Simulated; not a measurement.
## AlAs (F-43m): modes against uniaxial strain along [110]

Aim: how do the optical modes of AlAs (F-43m) shift and split under this strain?

Calculated with an electronic-structure code; DFT PBE, scalar-relativistic, plane waves, PAW; PAW set soft_1.

**1. The starting structure**

It takes space group F-43m (No. 216, cubic). The conventional cell has a = 5.661 Å, b = 5.661 Å, c = 5.661 Å, α = 90.00°, β = 90.00°, γ = 90.00°. Al has 4 As at 2.45 Å nearest. Nearest to As lie 4 Al at 2.45 Å. Farther neighbours are not listed.

**2. Relaxation**

Harmonic phonons are second derivatives at a point where the forces vanish, and they are wanted at zero stress, so atoms and cell are relaxed first.

Contents of input.yaml:

```yaml
crystal:
  lattice:
    - [0.0, 2.8304, 2.8304]
    - [2.8304, 0.0, 2.8304]
    - [2.8304, 2.8304, 0.0]
  atoms:
    - { symbol: Al, position: [0.0, 0.0, 0.0] }
    - { symbol: As, position: [0.75, 0.75, 0.75] }
kpoints:
  mp_grid: { grid: [8, 8, 8] }
hamiltonian:
  xc: pbe
  pseudopotentials: { kind: paw, paw: { folder: soft_1 } }
scf:
  occupations: { method: gaussian, width: 0.02 }
output:
  forces: true
  stress: true
  eigenvalues: true
relax:
  adjacent_minimum: "off"
  f_tol: 0.005
  max_steps: 80
  cell: { stress_tol: 0.05 }
```

The run is started by

```bash
$ dft run input.yaml --threads 4 --pin off --max-ram 10240MiB --backend cpu --events-out ev --progress --plain --runs-dir out
```

Numbers of over 12 decimals in the logs are rounded to 6 here.

The program printed:

```text
Engine: dft, aarch64-unknown-linux-gnu
Pseudopotentials: kind: paw
Pseudopotential: Al, paw, valence charge 3, recommended cutoff 420 eV (normal), soft_1/Al.paw
Pseudopotential: As, paw, valence charge 15, recommended cutoff 420 eV (normal), soft_1/As.paw
Functional definition: PBE
  parameter kappa = 0.804
  parameter beta = 0.066725
  exchange = pbe_x(kappa = kappa, mu = beta*pi^2/3)
  correlation = pbe_c(beta = beta)
Crystal: 2 atoms, lattice volume = 45.350 Å³
Basis set: ecut = 420 eV, 893 PW (Γ), exchange–correlation on 54×54×54 points (8 copies of the dense FFT grid, shifted against one another)
Bands: 13, of which v1, the nominal top of the filled ones, is band 9 counted from 1 (8 counted from 0)
Symmetry: 24 space group operations
Space group: F-43m (ITA 216), of the structure as read, at distance tolerance 3.6e-5 Å
k-points: 29 of 512 (time reversal used)
Non-local potential: Al, projectors of the file, l = 0: 2, l = 1: 2, l = 2: 1
Non-local potential: As, projectors of the file, l = 0: 2, l = 1: 2, l = 2: 3, l = 3: 1
PAW form: soft (Blöchl's): semilocal exchange-correlation on the pseudo side does not see the compensation charge
PAW one-centre angular grid: Al, 110 points (default); XC on 64 Gauss nodes
PAW one-centre angular grid: As, 590 points (default); XC on 64 Gauss nodes
Initial density: superposition of atomic densities (chi_scale 0.1, normalization cell, long waves kept (reshape's long-wave potential 0.00 eV rms))
Initial wavefunctions: pseudopotential atomic-orbital guess
Functional: x = pbe(κ = 0.804, μ = 0.219515), c = pbe(β = 0.066725)
SCF iter   1: F=—  HF=-5394.738743 eV  |F-HF|=—  |Δ(HF+E_count)|=         —  Δρ=3.65e-2  dr2=6.77e-1  ethr=3.10e-3  ⟨swp⟩=5.9  Hψ=2308  notcnv=0
preconditioner: auto → none  [insulator: Δε(μ)=1.808 eV  Ē_g=10.102 eV  σ=0.020 eV  W_gap=1.00  n_scr=14 (ndim 8)  ℏωp=15.6 eV  f_vac=0.000  D(μ)=0.00/eV (n_scr^D=0)  ε∞_Penn≈3.4]
SCF iter   2: F=—  HF=-5394.621606 eV  |F-HF|=—  |Δ(HF+E_count)|=   1.17e-1  Δρ=1.68e-2  dr2=9.46e-2  ethr=3.10e-3  ⟨swp⟩=2.1  Hψ=734  notcnv=0
SCF iter   3: F=—  HF=-5394.612699 eV  |F-HF|=—  |Δ(HF+E_count)|=   8.91e-3  Δρ=4.25e-3  dr2=9.41e-3  ethr=5.26e-4  ⟨swp⟩=3.0  Hψ=754  notcnv=0
SCF iter   4: F=—  HF=-5394.609955 eV  |F-HF|=—  |Δ(HF+E_count)|=   2.74e-3  Δρ=8.24e-4  dr2=1.61e-4  ethr=5.23e-5  ⟨swp⟩=2.1  Hψ=757  notcnv=0
SCF iter   5: F=—  HF=-5394.610002 eV  |F-HF|=—  |Δ(HF+E_count)|=   4.76e-5  Δρ=2.01e-4  dr2=7.18e-6  ethr=8.94e-7  ⟨swp⟩=2.6  Hψ=490  notcnv=0
SCF iter   6: F=—  HF=-5394.610025 eV  |F-HF|=—  |Δ(HF+E_count)|=   2.31e-5  Δρ=2.37e-5  dr2=1.27e-7  ethr=3.99e-8  ⟨swp⟩=2.2  Hψ=472  notcnv=0
SCF iter   7: F=-5394.610025 eV  HF=-5394.610025 eV  |F-HF|=1.89e-10  |Δ(HF+E_count)|=   1.87e-7  Δρ=1.76e-6  dr2=1.63e-9  ethr=5.56e-10  ⟨swp⟩=5.1  Hψ=1791  notcnv=0
SCF 1 converged in 7 iterations: F = -5394.610025 eV  dr2 = 1.63e-9
  greatest PAW one-centre occupation: 0.999 electrons in one spin orbital (limit 2), on the As atom at site 1 (counted from 0), in its partial waves of l = 2
relax step   1: F+E_penalty+E_count = -5394.61002543 eV  Δ(F+E_penalty+E_count) = +0.000e0 eV  max|allowed force component| = 9.469e-17 eV/Å  Δτ_max = 0.0000 Å  P = +2.573 GPa  Ω = 45.350 Å³  (7 SCF iters, dr2 threshold 1.00e-7 eV, accepted)
Crystal: 2 atoms, lattice volume = 46.750 Å³
Basis set: ecut = 420 eV, 941 PW (Γ), exchange–correlation on 54×54×54 points (8 copies of the dense FFT grid, shifted against one another)
Initial density: handed on by an earlier stage of this run
Initial wavefunctions: those handed on with the density
iter 1 solved again at ethr=6.61e-6 eV; its pass at ethr=3.10e-3 eV (dr2=1.19e-3 eV) is discarded
SCF iter   1: F=—  HF=-5394.622534 eV  |F-HF|=—  |Δ(HF+E_count)|=         —  Δρ=1.29e-3  dr2=1.18e-3  ethr=6.61e-6  ⟨swp⟩=1.2  Hψ=2710  notcnv=0
preconditioner: auto → none  [insulator: Δε(μ)=1.487 eV  Ē_g=9.755 eV  σ=0.020 eV  W_gap=1.00  n_scr=14 (ndim 8)  ℏωp=15.4 eV  f_vac=0.010  D(μ)=0.00/eV (n_scr^D=0)  ε∞_Penn≈3.5]
SCF iter   2: F=—  HF=-5394.622310 eV  |F-HF|=—  |Δ(HF+E_count)|=   2.25e-4  Δρ=5.63e-4  dr2=1.68e-4  ethr=6.56e-6  ⟨swp⟩=2.2  Hψ=488  notcnv=0
SCF iter   3: F=—  HF=-5394.622317 eV  |F-HF|=—  |Δ(HF+E_count)|=   7.70e-6  Δρ=1.36e-4  dr2=1.64e-5  ethr=9.33e-7  ⟨swp⟩=2.8  Hψ=648  notcnv=0
SCF iter   4: F=—  HF=-5394.622313 eV  |F-HF|=—  |Δ(HF+E_count)|=   4.66e-6  Δρ=4.04e-5  dr2=4.95e-7  ethr=9.10e-8  ⟨swp⟩=2.0  Hψ=638  notcnv=0
SCF iter   5: F=-5394.622313 eV  HF=-5394.622313 eV  |F-HF|=1.35e-8  |Δ(HF+E_count)|=   5.55e-7  Δρ=5.97e-6  dr2=1.15e-8  ethr=1.11e-9  ⟨swp⟩=5.5  Hψ=1752  notcnv=0
SCF 2 converged in 5 iterations: F = -5394.622313 eV  dr2 = 1.15e-8
relax step   2: F+E_penalty+E_count = -5394.62231323 eV  Δ(F+E_penalty+E_count) = -1.229e-2 eV  max|allowed force component| = 2.364e-17 eV/Å  Δτ_max = 0.0000 Å  P = +0.337 GPa  Ω = 46.750 Å³  energy of the carried Pulay correction = -1.723e-4 eV  (5 SCF iters, dr2 threshold 2.00e-7 eV, accepted)
Crystal: 2 atoms, lattice volume = 46.968 Å³
iter 1 solved again at ethr=1.62e-7 eV; its pass at ethr=3.10e-3 eV (dr2=2.92e-5 eV) is discarded
SCF iter   1: F=—  HF=-5394.622521 eV  |F-HF|=—  |Δ(HF+E_count)|=         —  Δρ=1.93e-4  dr2=2.71e-5  ethr=1.62e-7  ⟨swp⟩=2.0  Hψ=2612  notcnv=0
preconditioner: auto → none  [insulator: Δε(μ)=1.502 eV  Ē_g=9.735 eV  σ=0.020 eV  W_gap=1.00  n_scr=14 (ndim 8)  ℏωp=15.3 eV  f_vac=0.007  D(μ)=0.00/eV (n_scr^D=0)  ε∞_Penn≈3.5]
SCF iter   2: F=—  HF=-5394.622529 eV  |F-HF|=—  |Δ(HF+E_count)|=   7.31e-6  Δρ=8.55e-5  dr2=3.92e-6  ethr=1.51e-7  ⟨swp⟩=2.4  Hψ=485  notcnv=0
SCF iter   3: F=—  HF=-5394.622529 eV  |F-HF|=—  |Δ(HF+E_count)|=  9.99e-10  Δρ=2.15e-5  dr2=4.13e-7  ethr=2.18e-8  ⟨swp⟩=3.0  Hψ=651  notcnv=0
SCF iter   4: F=-5394.622529 eV  HF=-5394.622529 eV  |F-HF|=1.13e-8  |Δ(HF+E_count)|=   9.33e-8  Δρ=6.25e-6  dr2=1.21e-8  ethr=1.11e-9  ⟨swp⟩=5.4  Hψ=1854  notcnv=0
SCF 3 converged in 4 iterations: F = -5394.622529 eV  dr2 = 1.21e-8
relax step   3: F+E_penalty+E_count = -5394.62252859 eV  Δ(F+E_penalty+E_count) = -2.154e-4 eV  max|allowed force component| = 1.702e-17 eV/Å  Δτ_max = 0.0000 Å  P = +0.019 GPa  Ω = 46.968 Å³  energy of the carried Pulay correction = -1.987e-4 eV  (4 SCF iters, dr2 threshold 2.00e-7 eV, accepted)
Basis set: ecut = 420 eV, 941 PW (Γ), exchange–correlation on 60×60×60 points (8 copies of the dense FFT grid, shifted against one another)
Initial wavefunctions: pseudopotential atomic-orbital guess (no wavefunctions were taken with the density)
iter 1 solved again at ethr=1.58e-7 eV; its pass at ethr=3.10e-3 eV (dr2=2.84e-5 eV) is discarded
SCF iter   1: F=—  HF=-5394.622765 eV  |F-HF|=—  |Δ(HF+E_count)|=         —  Δρ=2.95e-5  dr2=5.69e-8  ethr=1.58e-7  ⟨swp⟩=3.0  Hψ=3280  notcnv=0
preconditioner: auto → none  [insulator: Δε(μ)=1.504 eV  Ē_g=9.736 eV  σ=0.020 eV  W_gap=1.00  n_scr=14 (ndim 8)  ℏωp=15.3 eV  f_vac=0.006  D(μ)=0.00/eV (n_scr^D=0)  ε∞_Penn≈3.5]
SCF iter   2: F=—  HF=-5394.622758 eV  |F-HF|=—  |Δ(HF+E_count)|=   6.89e-6  Δρ=1.53e-5  dr2=1.71e-8  ethr=3.16e-10  ⟨swp⟩=2.0  Hψ=638  notcnv=0
SCF iter   3: F=—  HF=-5394.622759 eV  |F-HF|=—  |Δ(HF+E_count)|=   1.18e-6  Δρ=3.01e-6  dr2=7.97e-10  ethr=9.48e-11  ⟨swp⟩=2.0  Hψ=493  notcnv=0
SCF iter   4: F=—  HF=-5394.622759 eV  |F-HF|=—  |Δ(HF+E_count)|=   4.64e-8  Δρ=4.57e-7  dr2=6.76e-11  ethr=4.43e-12  ⟨swp⟩=2.0  Hψ=638  notcnv=0
SCF iter   5: F=-5394.622759 eV  HF=-5394.622759 eV  |F-HF|=1.82e-11  |Δ(HF+E_count)|=  5.15e-10  Δρ=1.12e-7  dr2=4.45e-12  ethr=1.00e-12  ⟨swp⟩=5.9  Hψ=1495  notcnv=0
SCF 4 converged in 5 iterations: F = -5394.622759 eV  dr2 = 4.45e-12
relax step   4: F+E_penalty+E_count = -5394.62275946 eV  Δ(F+E_penalty+E_count) = -2.309e-4 eV  max|allowed force component| = 1.944e-17 eV/Å  Δτ_max = 0.0000 Å  P = +0.026 GPa  Ω = 46.968 Å³  stress off target by 2.63e-2 GPa  SCF on the basis re-selected at this cell (its energy is not comparable with the rows above)  (5 SCF iters)
basis re-selected at this cell: Δ(F+E_penalty+E_count) = -2.309e-4 eV, ΔP = +0.008 GPa vs the last step (what re-selecting the basis moved, of the pressure what is left beyond the Pulay correction that the steps carried, after the strain that the cell walked since its last selection, with what the two solves' SCF thresholds leave and, on support functions, any second-order correction that the steps lacked; it is no measure of the basis error at this ecutwfc). The dense FFT grid was sized anew with the basis: this SCF ran on 30×30×30 points, the steps before it on 27×27×27, so part of this shift can come from that change (see relax.cell in the input reference). [rest of the remark cut]
SCF converged after 5 iterations
Free energy (F): -5394.622759 eV
Harris-Foulkes:  -5394.622759 eV  (|F-HF|=1.82e-11)
Internal energy: -5394.622759 eV  (E = F + TS)
E sigma→0 (E₀):  -5394.622759 eV
Fermi energy:    6.492907 eV
--- Per-component energies (eV) ---
  E_band       = -277.010729
  E_kinetic    = 119.970520
  E_local      = -2407.033423  (includes V_loc(G=0)·N_el)
  E_nonlocal   = -383.268800
  E_hartree    = 1305.981454
  E_xc         = -107.892819
  E_vxc        = -102.655823  (∫ρ·V_xc dr)
  E_paw        = -2482.970342  (= ΣΔE_a)
  E_vpaw       = -115.986200  (= ΣTr[D̂ρ^β])
  E_aug_tail   = -0.000006  (compensation charges beyond the density's cutoff)
  E_ewald      = -1439.409344
  E_smearing   = -0.000000  (= −TS)
  E_closure    = 0.000000  (closes the sum)
  Σ components = -5394.622759   (vs F -5394.622759, Δ=0.00e0)
--- Forces (eV/Å), atoms counted from 1 ---
  atom   1  Al    -0.00000000     0.00000000     0.00000000
  atom   2  As     0.00000000    -0.00000000     0.00000000
  max |Σ_I F_I| component: 3.98e-17 eV/Å
--- Stress (GPa, compression-positive) ---
        0.026310      -0.000000      -0.000000
       -0.000000       0.026310       0.000000
       -0.000000       0.000000       0.026310
  P = ⅓ Tr σ = 0.0263 GPa (0.263 kbar)
--- Band table (eV; the first three rows and the last of 29) ---
  k-point 0: bands = [... 5 lower, -5.9283, 5.7412, 5.7412, 5.7412, 7.5226, 9.9837, 9.9837, 9.9837]
  k-point 1: bands = [... 5 lower, -5.7827, 4.3193, 5.5866, 5.5866, 8.3256, 10.2558, 10.2558, 10.3358]
  k-point 2: bands = [... 5 lower, -5.3803, 2.4234, 5.2801, 5.2801, 8.2163, 10.5989, 10.5989, 11.9915]
  k-point 28: bands = [... 5 lower, -4.0507, 0.7578, 2.7043, 3.0433, 10.0573, 11.2086, 11.3266, 11.7675]
--- Relaxed structure (3 steps of the walk, 3 accepted, 1 SCFs on fresh bases) ---
  F+E_penalty+E_count = -5394.62275946 eV   max|allowed force component| = 1.944e-17 eV/Å   (the final SCF, on the basis selected at the relaxed cell)
  cell:  # Å, volume = 46.9683 Å³
    - [0, 2.863684, 2.863684]
    - [2.863684, 0, 2.863684]
    - [2.863684, 2.863684, 0]
  atoms:
    - { symbol: Al, position: [0, 0, 0] }
    - { symbol: As, position: [0.750000, 0.750000, 0.750000] }
```

Elapsed: 2.2 s, on 4 threads of Arm Neoverse V2, shared host; peak memory 0.34 GiB; 7.4 s of CPU time.

The steps of the relaxation:

| step | energy less that of the first step (eV) | largest force component (eV/Å) | pressure (GPa) | volume (Å³) |
| --- | --- | --- | --- | --- |
| 1 | 0.0000 | 0.0000 | 2.57 | 45.35 |
| 2 | -0.0123 | 0.0000 | 0.34 | 46.75 |
| 3 | -0.0125 | 0.0000 | 0.02 | 46.97 |
| 4* | -0.0127 | 0.0000 | 0.03 | 46.97 |

Relaxation steps marked * repeat the geometry before them on a plane-wave basis chosen anew for their cell, so energy and pressure can jump there.

The run keeps the 24 symmetry operations that it works with, so distortions that break them were not tested.

| conventional cell, symmetrised | before | after | change |
| --- | --- | --- | --- |
| a (Å) | 5.661 | 5.727 | +1.2 % |
| b (Å) | 5.661 | 5.727 | +1.2 % |
| c (Å) | 5.661 | 5.727 | +1.2 % |
| volume (Å³/atom) | 22.67 | 23.48 | +3.6 % |

Final coordinates:

```xyz
2
Lattice="0.0000 2.8637 2.8637 2.8637 0.0000 2.8637 2.8637 2.8637 0.0000" Properties=species:S:1:pos:R:3 pbc="T T T"
Al    0.0000    0.0000    0.0000
As    4.2955    4.2955    4.2955
```

This step gave:

```yaml
pressure: 0.02631 GPa
gap_on_the_k_mesh: 1.503 eV
volume_per_atom: 23.48 Å³
```

In this step the volume went from 22.67 to 23.48 Å³/atom.

**3. Tight relaxation**

A first tight relaxation and response on 8×8×8 k points, not shown, drew a warning on the mesh, so the tight relaxation is repeated on 12×12×12 points.

input.yaml, the sections that differ from step 2:

```yaml
crystal:
  lattice:
    - [0.0, 2.8640192811, 2.8640192811]
    - [2.8640192811, 0.0, 2.8640192811]
    - [2.8640192811, 2.8640192811, 0.0]
  atoms:
    - { symbol: Al, position: [0.0, 0.0, 0.0] }
    - { symbol: As, position: [0.75, 0.75, 0.75] }
kpoints:
  mp_grid: { grid: [12, 12, 12] }
scf:
  occupations: { method: fixed }
relax:
  adjacent_minimum: "off"
  f_tol: 0.001
  max_steps: 60
  cell: { stress_tol: 0.01 }
# hamiltonian, output: as in step 2
```

The program printed:

```text
[...]
Crystal: 2 atoms, lattice volume = 46.985 Å³
Basis set: ecut = 420 eV, 941 PW (Γ), exchange–correlation on 60×60×60 points (8 copies of the dense FFT grid, shifted against one another)
Bands: 13, of which v1, the nominal top of the filled ones, is band 9 counted from 1 (8 counted from 0)
Symmetry: 24 space group operations
[...]
k-points: 72 of 1728 (time reversal used)
[...]
k-point 71: bands = [... 5 lower, -4.0550, 0.7545, 2.7011, 3.0400, 10.0528, 11.2024, 11.3213, 11.7629]
--- Relaxed structure (1 steps of the walk, 1 accepted, 1 SCFs on fresh bases) ---
[...]
cell:  # Å, volume = 46.9848 Å³
    - [0.0, 2.8640192811, 2.8640192811]
    - [2.8640192811, 0.0, 2.8640192811]
    - [2.8640192811, 2.8640192811, 0.0]
  atoms:
    - { symbol: Al, position: [0.0, 0.0, 0.0] }
    - { symbol: As, position: [0.750000, 0.750000, 0.750000] }
[key lines of the parts left out:]
SCF converged after 6 iterations
Free energy (F): -5394.624367 eV
Fermi energy:    5.736434 eV
P = ⅓ Tr σ = 0.0062 GPa (0.062 kbar)
```

Wall time 2.5 s (4 threads); peak memory 0.38 GiB.

Little changed from the start: no atom moved by 0.005 Å and no cell edge by 0.1 %.

This step gave:

* pressure: 0.006168 GPa
* gap on the k-mesh: 1.505 eV
* volume per atom: 23.49 Å³

The forces vanish by symmetry and the pressure is 0.006 GPa, within the tolerances set. The cell now holds 23.49 Å³/atom.

(Part 1 of 3 ends here.)

[Logs are printed without paths, hosts, clocks, repeated set-up lines and the standing remarks that a program may print on its own settings, such as how far it seeks lower states.]

[Hosts, paths, dates, database ids (printed as entryN), source tags and the programs' standing remarks are cut or masked in the printed files.]
